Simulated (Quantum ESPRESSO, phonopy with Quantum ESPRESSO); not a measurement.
# Grüneisen parameters and expansion of KCl (Fm-3m), part 7 of 8

Which modes of KCl drive its thermal expansion?

Experimental results on record:
- volume expansion coefficient 111.3 1e-6/K and heat capacity C_P per formula unit 51.7 J/mol/K near room temperature (given in “High-Throughput Prediction of Finite-Temperature Properties using the Quasi-Harmonic Approximation”, 2016, arXiv:1603.06924)
- volume expansion coefficient 114.9 1e-6/K near room temperature (given in “Descriptors for thermal expansion in solids”, 2017, arXiv:1701.03966)

Quantum ESPRESSO 7.5; DFT LDA, scalar-relativistic, plane waves, GBRV ultrasoft pseudopotentials.

So far. Step 13 (Ground state at this cell, V/V0 0.985): The run ends at a pressure of -0.06 GPa. Step 14 (Zone-centre response): The Born charges sum to zero within 6.7e-4 e; the rest is removed before use. Acoustic frequencies in this log differ from zero by the error of the sum rule, which ph.x does not impose.

### Step 16. Lattice dynamics at this volume, V/V0 0.985

This step: DFT LDA, scalar-relativistic, plane waves, GBRV ultrasoft pseudopotentials (phonopy with Quantum ESPRESSO 4.10.0 / 7.5).

Run time: 98 s. Hardware: 8 threads of Arm Neoverse V2, shared host.

Phonopy, LO-TO term from ph.x's tensors. The phonon branches at the labelled points (cm⁻¹):

```csv
point,branch 1,branch 2,branch 3,branch 4,branch 5,branch 6
Γ,0,0,0,194,194,247
halfway,41,41,150,190,199,199
X,48,48,98,201,201,209
halfway,60,70,95,198,199,209
U,85,87,110,187,193,208
jump to K,85,87,110,187,193,208
halfway,51,114,130,162,201,212
Γ,0,0,0,194,194,247
halfway,81,81,102,181,181,231
L,139,139,149,149,177,187
halfway,104,105,155,156,193,197
W,77,77,149,151,207,207
halfway,58,92,92,188,203,209
X,48,48,98,201,201,209
```

The phonon branches as a text plot (rows in cm⁻¹):

```
    242 |**                        *********
    232 |  **                    **         *
    221 |                                    **
    211 |    *       *******    *              *          *******
    201 |    ************   *********           *     **** ******
    191 |**** **  *     ***   **     *******     ******      **
    180 |       **         *     ****       *    ****
    170 |                  ***               ***            *
    160 |       **          **  *               *   ****   *
    149 |     **              **               * ***   ****
    139 |                  *  **                 *         *
    129 |         *         **  *            ** * ***
    118 |    *                  *              *     *      *
    108 |          **     **                          *
     98 |            *****       **         ***        *      ***
     88 |                **      **                     *   **
     77 |  **           ** *               **            ***  *
     67 |              **   **     **      *                *  *
     57 |             **      **   **    **                  ** *
     46 | *   *********         *        **                    **
     36 |    *                   **  *
     26 |  **                      ***  *
     15 | *                          *
      5 |*                            **
         Γ           X  U|K            Γ         L        W     X
```

No mode is imaginary beyond numerical noise along the path. The highest zone-centre mode (no LO–TO term) moved by +3.1 % for a volume change of -1.5 %.

The time given is that of the 2 pw.x runs on displaced cells behind this step, not all of which are shown.

### Step 17. Ground state at this cell, V/V0 1.03

A tight ground state at this cell gives the energy and pressure of this member.

This step: DFT LDA, scalar-relativistic, plane waves, GBRV ultrasoft pseudopotentials (Quantum ESPRESSO 7.5).

System of this step: KCl. The structure is cubic, space group Fm-3m (No. 225). Conventional cell: a = 5.996 Å, b = 5.996 Å, c = 5.996 Å, α = 90.00°, β = 90.00°, γ = 90.00°. Nearest to K lie 6 Cl at 3.00 Å. Cl has 6 K at 3.00 Å nearest. Farther neighbours and most contacts between anions are not listed.

Contents of scf.in:

```
&CONTROL
  calculation = 'scf'
  prefix      = 'x'
  outdir      = './tmp'
  pseudo_dir  = './pseudo'
  tprnfor     = .true.
  tstress     = .true.
/
&SYSTEM
  ibrav       = 0
  nat         = 2
  ntyp        = 2
  ecutwfc     = 30.0
  ecutrho     = 180.0
  occupations = 'fixed'
  nbnd        = 10
/
&ELECTRONS
  conv_thr         = 1.0d-12
  mixing_beta      = 0.7
  electron_maxstep = 100
/
ATOMIC_SPECIES
 K      39.0983  K.upf
 Cl     35.4500  Cl.upf
CELL_PARAMETERS angstrom
     0.000000000    2.998138151    2.998138151
     2.998138151    0.000000000    2.998138151
     2.998138151    2.998138151    0.000000000
ATOMIC_POSITIONS crystal
 K      0.000000000   0.000000000   0.000000000
 Cl     0.500000000   0.500000000   0.500000000
K_POINTS automatic
 6 6 6 0 0 0
```

Started as:

```bash
OMP_NUM_THREADS=1 mpirun -n 8 pw.x -nk 8 -in scf.in > scf.out
```

What it wrote:

```text
[banner, memory and clock lines left out]
Program PWSCF v.7.5

     Message from routine setup:
     using ibrav=0 with symmetry is DISCOURAGED, use correct ibrav instead

     G-vector sticks info

     bravais-lattice index     =            0
     lattice parameter (alat)  =       8.0125  a.u.
     unit-cell volume          =     363.7320 (a.u.)^3
     number of atoms/cell      =            2
     number of atomic types    =            2
     number of electrons       =        16.00
[...]
Total force =     0.000000     Total SCF correction =     0.000000

     Computing stress (Cartesian axis) and pressure

     negative rho (up, down):  1.353E-02 0.000E+00
          total   stress  (Ry/bohr**3)                   (kbar)     P=      -14.14
  -0.00009615  -0.00000000   0.00000000          -14.14       -0.00        0.00
   0.00000000  -0.00009615  -0.00000000            0.00      -14.14       -0.00
   0.00000000   0.00000000  -0.00009615            0.00        0.00      -14.14

     XML data file, charge density, pseudopotentials, collected wavefunctions
[key lines of the parts left out:]
!    total energy              =     -90.52309300 Ry
convergence has been achieved in  11 iterations
```

The job ended after 1.7 s (8 MPI ranks; 13 s of CPU time).

The run ends at a pressure of -1.41 GPa.

### Step 18. Born charges and dielectric tensor

In a polar crystal the Born charges and ε∞ give the long-range dipole term that a finite supercell misses.

Contents of ph.in:

```
phonons
&INPUTPH
  prefix = 'x'
  outdir = './tmp'
  fildyn = 'x.dyn'
  tr2_ph = 1.0d-18
  epsil  = .true.
/
0.000000000 0.000000000 0.000000000
```

scf.in is that of step 17.

Started as:

```bash
OMP_NUM_THREADS=1 mpirun -n 8 ph.x -nk 8 -in ph.in > ph.out
```

What it wrote:

```text
[banner, memory and clock lines left out]
Program PHONON v.7.5

     ./tmp/x.save/

     IMPORTANT: XC functional enforced from input :
     Exchange-correlation= PZ
                           (   1   1   0   0   0   0   0)
     Any further DFT definition will be discarded
     Please, verify this is what you really want

     G-vector sticks info

     negative rho (up, down):  1.353E-02 0.000E+00
     Reading collected, re-writing distributed wavefunctions in ./tmp/

     Number and degeneracy of irreps per q-point
       N         xq(1)         xq(2)         xq(3)   N irreps
[...]
freq (    1) =      -0.235312 [THz] =      -7.849179 [cm-1]
     freq (    2) =      -0.235312 [THz] =      -7.849179 [cm-1]
     freq (    3) =      -0.235312 [THz] =      -7.849179 [cm-1]
     freq (    4) =       5.286753 [THz] =     176.347113 [cm-1]
     freq (    5) =       5.286753 [THz] =     176.347113 [cm-1]
     freq (    6) =       5.286753 [THz] =     176.347113 [cm-1]
 **************************************************************************

     Mode symmetry, O_h (m-3m)  point group:

     freq (   1-   3) =         -7.8  [cm-1]   --> T_1u G_15  G_4- I
     freq (   4-   6) =        176.3  [cm-1]   --> T_1u G_15  G_4- I
```

Run time: 17 s. Hardware: 8 MPI ranks; 2.3 min of CPU time.

The Born charges sum to zero within 4.3e-4 e; the rest is removed before use. Acoustic frequencies in this log differ from zero by the error of the sum rule, which ph.x does not impose.

### Step 19. A displaced supercell

One atom (for the harmonic constants) or a pair of atoms (for the cubic ones) is moved by a few hundredths of an ångström; the forces on all atoms give a column of force constants. The threshold is tight because the forces are small.

System of this step: KCl. Symmetry: Imm2, No. 44, orthorhombic system. The conventional cell has a = 8.480 Å, b = 11.993 Å, c = 8.480 Å, α = 90.00°, β = 90.00°, γ = 90.00°. Nearest to K lie 6 Cl at 2.98 to 3.01 Å. K has 6 Cl at 3.00 Å nearest. Nearest to K lie 6 Cl at 3.00 Å. Nearest to Cl lie 6 K at 3.00 Å. Farther neighbours and most contacts between anions are not listed.

Contents of disp-00001.in:

```
&CONTROL
  calculation = 'scf'
  prefix      = 'x'
  outdir      = './tmp'
  pseudo_dir  = './pseudo'
  tprnfor     = .true.
  disk_io     = 'none'
/
&SYSTEM
  ibrav       = 0
  nat         = 16
  ntyp        = 2
  ecutwfc     = 30.0
  ecutrho     = 180.0
  occupations = 'fixed'
  nbnd        = 66
/
&ELECTRONS
  conv_thr         = 1.0d-11
  mixing_beta      = 0.7
  electron_maxstep = 100
/
ATOMIC_SPECIES
 K      39.0983  K.upf
 Cl     35.4500  Cl.upf
CELL_PARAMETERS angstrom
     0.000000000    5.996276303    5.996276303
     5.996276303    0.000000000    5.996276303
     5.996276303    5.996276303    0.000000000
ATOMIC_POSITIONS crystal
 K      0.002358486   0.000000000   0.000000000
 K      0.500000000   0.000000000   0.000000000
 K      0.000000000   0.500000000   0.000000000
 K      0.500000000   0.500000000   0.000000000
 K      0.000000000   0.000000000   0.500000000
 K      0.500000000   0.000000000   0.500000000
 K      0.000000000   0.500000000   0.500000000
 K      0.500000000   0.500000000   0.500000000
 Cl     0.250000000   0.250000000   0.250000000
 Cl     0.750000000   0.250000000   0.250000000
 Cl     0.250000000   0.750000000   0.250000000
 Cl     0.750000000   0.750000000   0.250000000
 Cl     0.250000000   0.250000000   0.750000000
 Cl     0.750000000   0.250000000   0.750000000
 Cl     0.250000000   0.750000000   0.750000000
 Cl     0.750000000   0.750000000   0.750000000
K_POINTS automatic
 3 3 3 0 0 0
```

Started as:

```bash
OMP_NUM_THREADS=1 mpirun -n 4 pw.x -nk 4 -in disp-00001.in > disp-00001.out
```

What it wrote:

```text
[banner, memory and clock lines left out]
Program PWSCF v.7.5

     Message from routine setup:
     using ibrav=0 with symmetry is DISCOURAGED, use correct ibrav instead

     G-vector sticks info

     bravais-lattice index     =            0
     lattice parameter (alat)  =      16.0249  a.u.
     unit-cell volume          =    2909.8561 (a.u.)^3
     number of atoms/cell      =           16
     number of atomic types    =            2
     number of electrons       =       128.00
[...]
atom    1 type  1   force =     0.00000000   -0.00155494   -0.00155494
     atom    2 type  1   force =     0.00000000    0.00028173    0.00028173
     atom    3 type  1   force =     0.00019689   -0.00002750    0.00008427
[...]
atom   15 type  2   force =     0.00000317    0.00002731    0.00002731
     atom   16 type  2   force =     0.00000064   -0.00002101   -0.00002101

     Total force =     0.002540     Total SCF correction =     0.000000
     Message from routine punch:
     Nothing written, as per user request (disk_io='none')
[key lines of the parts left out:]
!    total energy              =    -724.18469952 Ry
convergence has been achieved in  18 iterations
```

It took 77 s on 4 MPI ranks.

### Step 20. Lattice dynamics at this volume, V/V0 1.03

This step: DFT LDA, scalar-relativistic, plane waves, GBRV ultrasoft pseudopotentials (phonopy with Quantum ESPRESSO 4.10.0 / 7.5).

Run time: 89 s. Hardware: 8 threads.

No mode is imaginary beyond numerical noise along the path. The highest zone-centre mode (no LO–TO term) moved by -6.0 % for a volume change of +3.0 %.

The time given is that of the 2 pw.x runs on displaced cells behind this step, not all of which are shown.

### Step 21. Self-consistent run, V/V0 0.97

A tight ground state at this cell gives the energy and pressure of this member.

This step: DFT LDA, scalar-relativistic, plane waves, GBRV ultrasoft pseudopotentials (Quantum ESPRESSO 7.5).

System of this step: KCl. Symmetry: Fm-3m, No. 225, cubic system. The conventional cell has a = 5.878 Å, b = 5.878 Å, c = 5.878 Å, α = 90.00°, β = 90.00°, γ = 90.00°. Nearest to K lie 6 Cl at 2.94 Å. Cl has 6 K at 2.94 Å nearest. Farther neighbours and most contacts between anions are not listed.

scf.in, as its differences from that of step 18:

```diff
@@ -26,5 +26,5 @@
 CELL_PARAMETERS angstrom
-     0.000000000    2.998138151    2.998138151
-     2.998138151    0.000000000    2.998138151
-     2.998138151    2.998138151    0.000000000
+     0.000000000    2.938753396    2.938753396
+     2.938753396    0.000000000    2.938753396
+     2.938753396    2.938753396    0.000000000
 ATOMIC_POSITIONS crystal
```

Started as:

```bash
OMP_NUM_THREADS=1 mpirun -n 8 pw.x -nk 8 -in scf.in > scf.out
```

What it wrote:

```text
[banner, memory and clock lines left out]
Program PWSCF v.7.5

     Message from routine setup:
     using ibrav=0 with symmetry is DISCOURAGED, use correct ibrav instead

     G-vector sticks info

     bravais-lattice index     =            0
     lattice parameter (alat)  =       7.8537  a.u.
     unit-cell volume          =     342.5437 (a.u.)^3
     number of atoms/cell      =            2
     number of atomic types    =            2
     number of electrons       =        16.00
[...]
Total force =     0.000000     Total SCF correction =     0.000000

     Computing stress (Cartesian axis) and pressure

     negative rho (up, down):  1.317E-02 0.000E+00
          total   stress  (Ry/bohr**3)                   (kbar)     P=        4.71
   0.00003203  -0.00000000  -0.00000000            4.71       -0.00       -0.00
  -0.00000000   0.00003203   0.00000000           -0.00        4.71        0.00
  -0.00000000   0.00000000   0.00003203           -0.00        0.00        4.71

     XML data file, charge density, pseudopotentials, collected wavefunctions
[key lines of the parts left out:]
!    total energy              =     -90.52015526 Ry
convergence has been achieved in  16 iterations
```

It took 1.9 s on 8 MPI ranks.

The run ends at a pressure of 0.47 GPa.

### Step 22. Born charges and dielectric tensor

In a polar crystal the Born charges and ε∞ give the long-range dipole term that a finite supercell misses.

ph.in is that of step 18.

scf.in is that of step 21.

Started as:

```bash
OMP_NUM_THREADS=1 mpirun -n 8 ph.x -nk 8 -in ph.in > ph.out
```

What it wrote:

```text
[banner, memory and clock lines left out]
Program PHONON v.7.5

     ./tmp/x.save/

     IMPORTANT: XC functional enforced from input :
     Exchange-correlation= PZ
                           (   1   1   0   0   0   0   0)
     Any further DFT definition will be discarded
     Please, verify this is what you really want

     G-vector sticks info

     negative rho (up, down):  1.317E-02 0.000E+00
     Reading collected, re-writing distributed wavefunctions in ./tmp/

     Number and degeneracy of irreps per q-point
       N         xq(1)         xq(2)         xq(3)   N irreps
[...]
freq (    1) =      -0.160933 [THz] =      -5.368141 [cm-1]
     freq (    2) =      -0.160933 [THz] =      -5.368141 [cm-1]
     freq (    3) =      -0.160933 [THz] =      -5.368141 [cm-1]
     freq (    4) =       5.981167 [THz] =     199.510271 [cm-1]
     freq (    5) =       5.981167 [THz] =     199.510271 [cm-1]
     freq (    6) =       5.981167 [THz] =     199.510271 [cm-1]
 **************************************************************************

     Mode symmetry, O_h (m-3m)  point group:

     freq (   1-   3) =         -5.4  [cm-1]   --> T_1u G_15  G_4- I
     freq (   4-   6) =        199.5  [cm-1]   --> T_1u G_15  G_4- I
```

It took 17 s on 8 MPI ranks; 2.2 min of CPU time.

The Born charges sum to zero within 8.1e-4 e; the rest is removed before use. Acoustic frequencies in this log differ from zero by the error of the sum rule, which ph.x does not impose.

### Step 23. Forces on a displaced cell

One atom (for the harmonic constants) or a pair of atoms (for the cubic ones) is moved by a few hundredths of an ångström; the forces on all atoms give a column of force constants. The threshold is tight because the forces are small.

System of this step: KCl. It takes space group Imm2 (No. 44, orthorhombic). Conventional cell: a = 8.312 Å, b = 11.755 Å, c = 8.312 Å, α = 90.00°, β = 90.00°, γ = 90.00°. Nearest to K lie 6 Cl at 2.92 to 2.95 Å. K has 6 Cl at 2.94 Å nearest. Nearest to K lie 6 Cl at 2.94 Å. Nearest to Cl lie 6 K at 2.94 Å. Farther neighbours and most contacts between anions are not listed.

disp-00001.in, as its differences from that of step 19:

```diff
@@ -26,7 +26,7 @@
 CELL_PARAMETERS angstrom
-     0.000000000    5.996276303    5.996276303
-     5.996276303    0.000000000    5.996276303
-     5.996276303    5.996276303    0.000000000
+     0.000000000    5.877506792    5.877506792
+     5.877506792    0.000000000    5.877506792
+     5.877506792    5.877506792    0.000000000
 ATOMIC_POSITIONS crystal
- K      0.002358486   0.000000000   0.000000000
+ K      0.002406145   0.000000000   0.000000000
  K      0.500000000   0.000000000   0.000000000
```

Started as:

```bash
OMP_NUM_THREADS=1 mpirun -n 4 pw.x -nk 4 -in disp-00001.in > disp-00001.out
```

What it wrote:

```text
[banner, memory and clock lines left out]
Program PWSCF v.7.5

     Message from routine setup:
     using ibrav=0 with symmetry is DISCOURAGED, use correct ibrav instead

     G-vector sticks info

     bravais-lattice index     =            0
     lattice parameter (alat)  =      15.7075  a.u.
     unit-cell volume          =    2740.3499 (a.u.)^3
     number of atoms/cell      =           16
     number of atomic types    =            2
     number of electrons       =       128.00
[...]
atom    1 type  1   force =    -0.00000000   -0.00193215   -0.00193215
     atom    2 type  1   force =    -0.00000000    0.00031008    0.00031008
     atom    3 type  1   force =     0.00021092   -0.00003205    0.00009785
[...]
atom   15 type  2   force =     0.00000406    0.00000940    0.00000940
     atom   16 type  2   force =     0.00000029   -0.00002161   -0.00002161

     Total force =     0.003191     Total SCF correction =     0.000013
     Message from routine punch:
     Nothing written, as per user request (disk_io='none')
[key lines of the parts left out:]
!    total energy              =    -724.16118904 Ry
convergence has been achieved in  24 iterations
```

It took 89 s on 4 MPI ranks.

### Step 24. Lattice dynamics at this volume, V/V0 0.97

This step: DFT LDA, scalar-relativistic, plane waves, GBRV ultrasoft pseudopotentials (phonopy with Quantum ESPRESSO 4.10.0 / 7.5).

The job ended after 89 s (8 threads).

No mode is imaginary beyond numerical noise along the path. The highest zone-centre mode (no LO–TO term) moved by +6.3 % for a volume change of -3.0 %.

The time given is that of the 2 pw.x runs on displaced cells behind this step, not all of which are shown.

### Step 25. Ground state at this cell, V/V0 1.05

A tight ground state at this cell gives the energy and pressure of this member.

This step: DFT LDA, scalar-relativistic, plane waves, GBRV ultrasoft pseudopotentials (Quantum ESPRESSO 7.5).

System of this step: KCl. The structure is cubic, space group Fm-3m (No. 225). Conventional cell: a = 6.035 Å, b = 6.035 Å, c = 6.035 Å, α = 90.00°, β = 90.00°, γ = 90.00°. Nearest to K lie 6 Cl at 3.02 Å. Nearest to Cl lie 6 K at 3.02 Å. Farther neighbours and most contacts between anions are not listed.

scf.in, as its differences from that of step 22:

```diff
@@ -26,5 +26,5 @@
 CELL_PARAMETERS angstrom
-     0.000000000    2.938753396    2.938753396
-     2.938753396    0.000000000    2.938753396
-     2.938753396    2.938753396    0.000000000
+     0.000000000    3.017419312    3.017419312
+     3.017419312    0.000000000    3.017419312
+     3.017419312    3.017419312    0.000000000
 ATOMIC_POSITIONS crystal
```

Started as:

```bash
OMP_NUM_THREADS=1 mpirun -n 8 pw.x -nk 8 -in scf.in > scf.out
```

What it wrote:

```text
[banner, memory and clock lines left out]
Program PWSCF v.7.5

     Message from routine setup:
     using ibrav=0 with symmetry is DISCOURAGED, use correct ibrav instead

     G-vector sticks info

     bravais-lattice index     =            0
     lattice parameter (alat)  =       8.0640  a.u.
     unit-cell volume          =     370.7948 (a.u.)^3
     number of atoms/cell      =            2
     number of atomic types    =            2
     number of electrons       =        16.00
[...]
Total force =     0.000000     Total SCF correction =     0.000000

     Computing stress (Cartesian axis) and pressure

     negative rho (up, down):  1.364E-02 0.000E+00
          total   stress  (Ry/bohr**3)                   (kbar)     P=      -19.07
  -0.00012966   0.00000000   0.00000000          -19.07        0.00        0.00
  -0.00000000  -0.00012966   0.00000000           -0.00      -19.07        0.00
   0.00000000   0.00000000  -0.00012966            0.00        0.00      -19.07

     XML data file, charge density, pseudopotentials, collected wavefunctions
[key lines of the parts left out:]
!    total energy              =     -90.52348138 Ry
convergence has been achieved in  11 iterations
```

Run time: 1.8 s. Hardware: 8 MPI ranks.

The run ends at a pressure of -1.91 GPa.

(Continued in part 8 of 8.)

[Logs are printed without paths, hosts, clocks, repeated set-up lines and the standing remarks that a program may print on its own settings, such as how far it seeks lower states.]

[Hosts, paths, dates, database ids (printed as entryN), source tags and the programs' standing remarks are cut or masked in the printed files.]

[A step with changed settings may run another functional than the one named; its input shows which.]

[Pressures of single members of a volume series are the stress at the run's cutoff; with an incomplete basis they can lie off −dE/dV of the same runs, and they are not shown converged.]
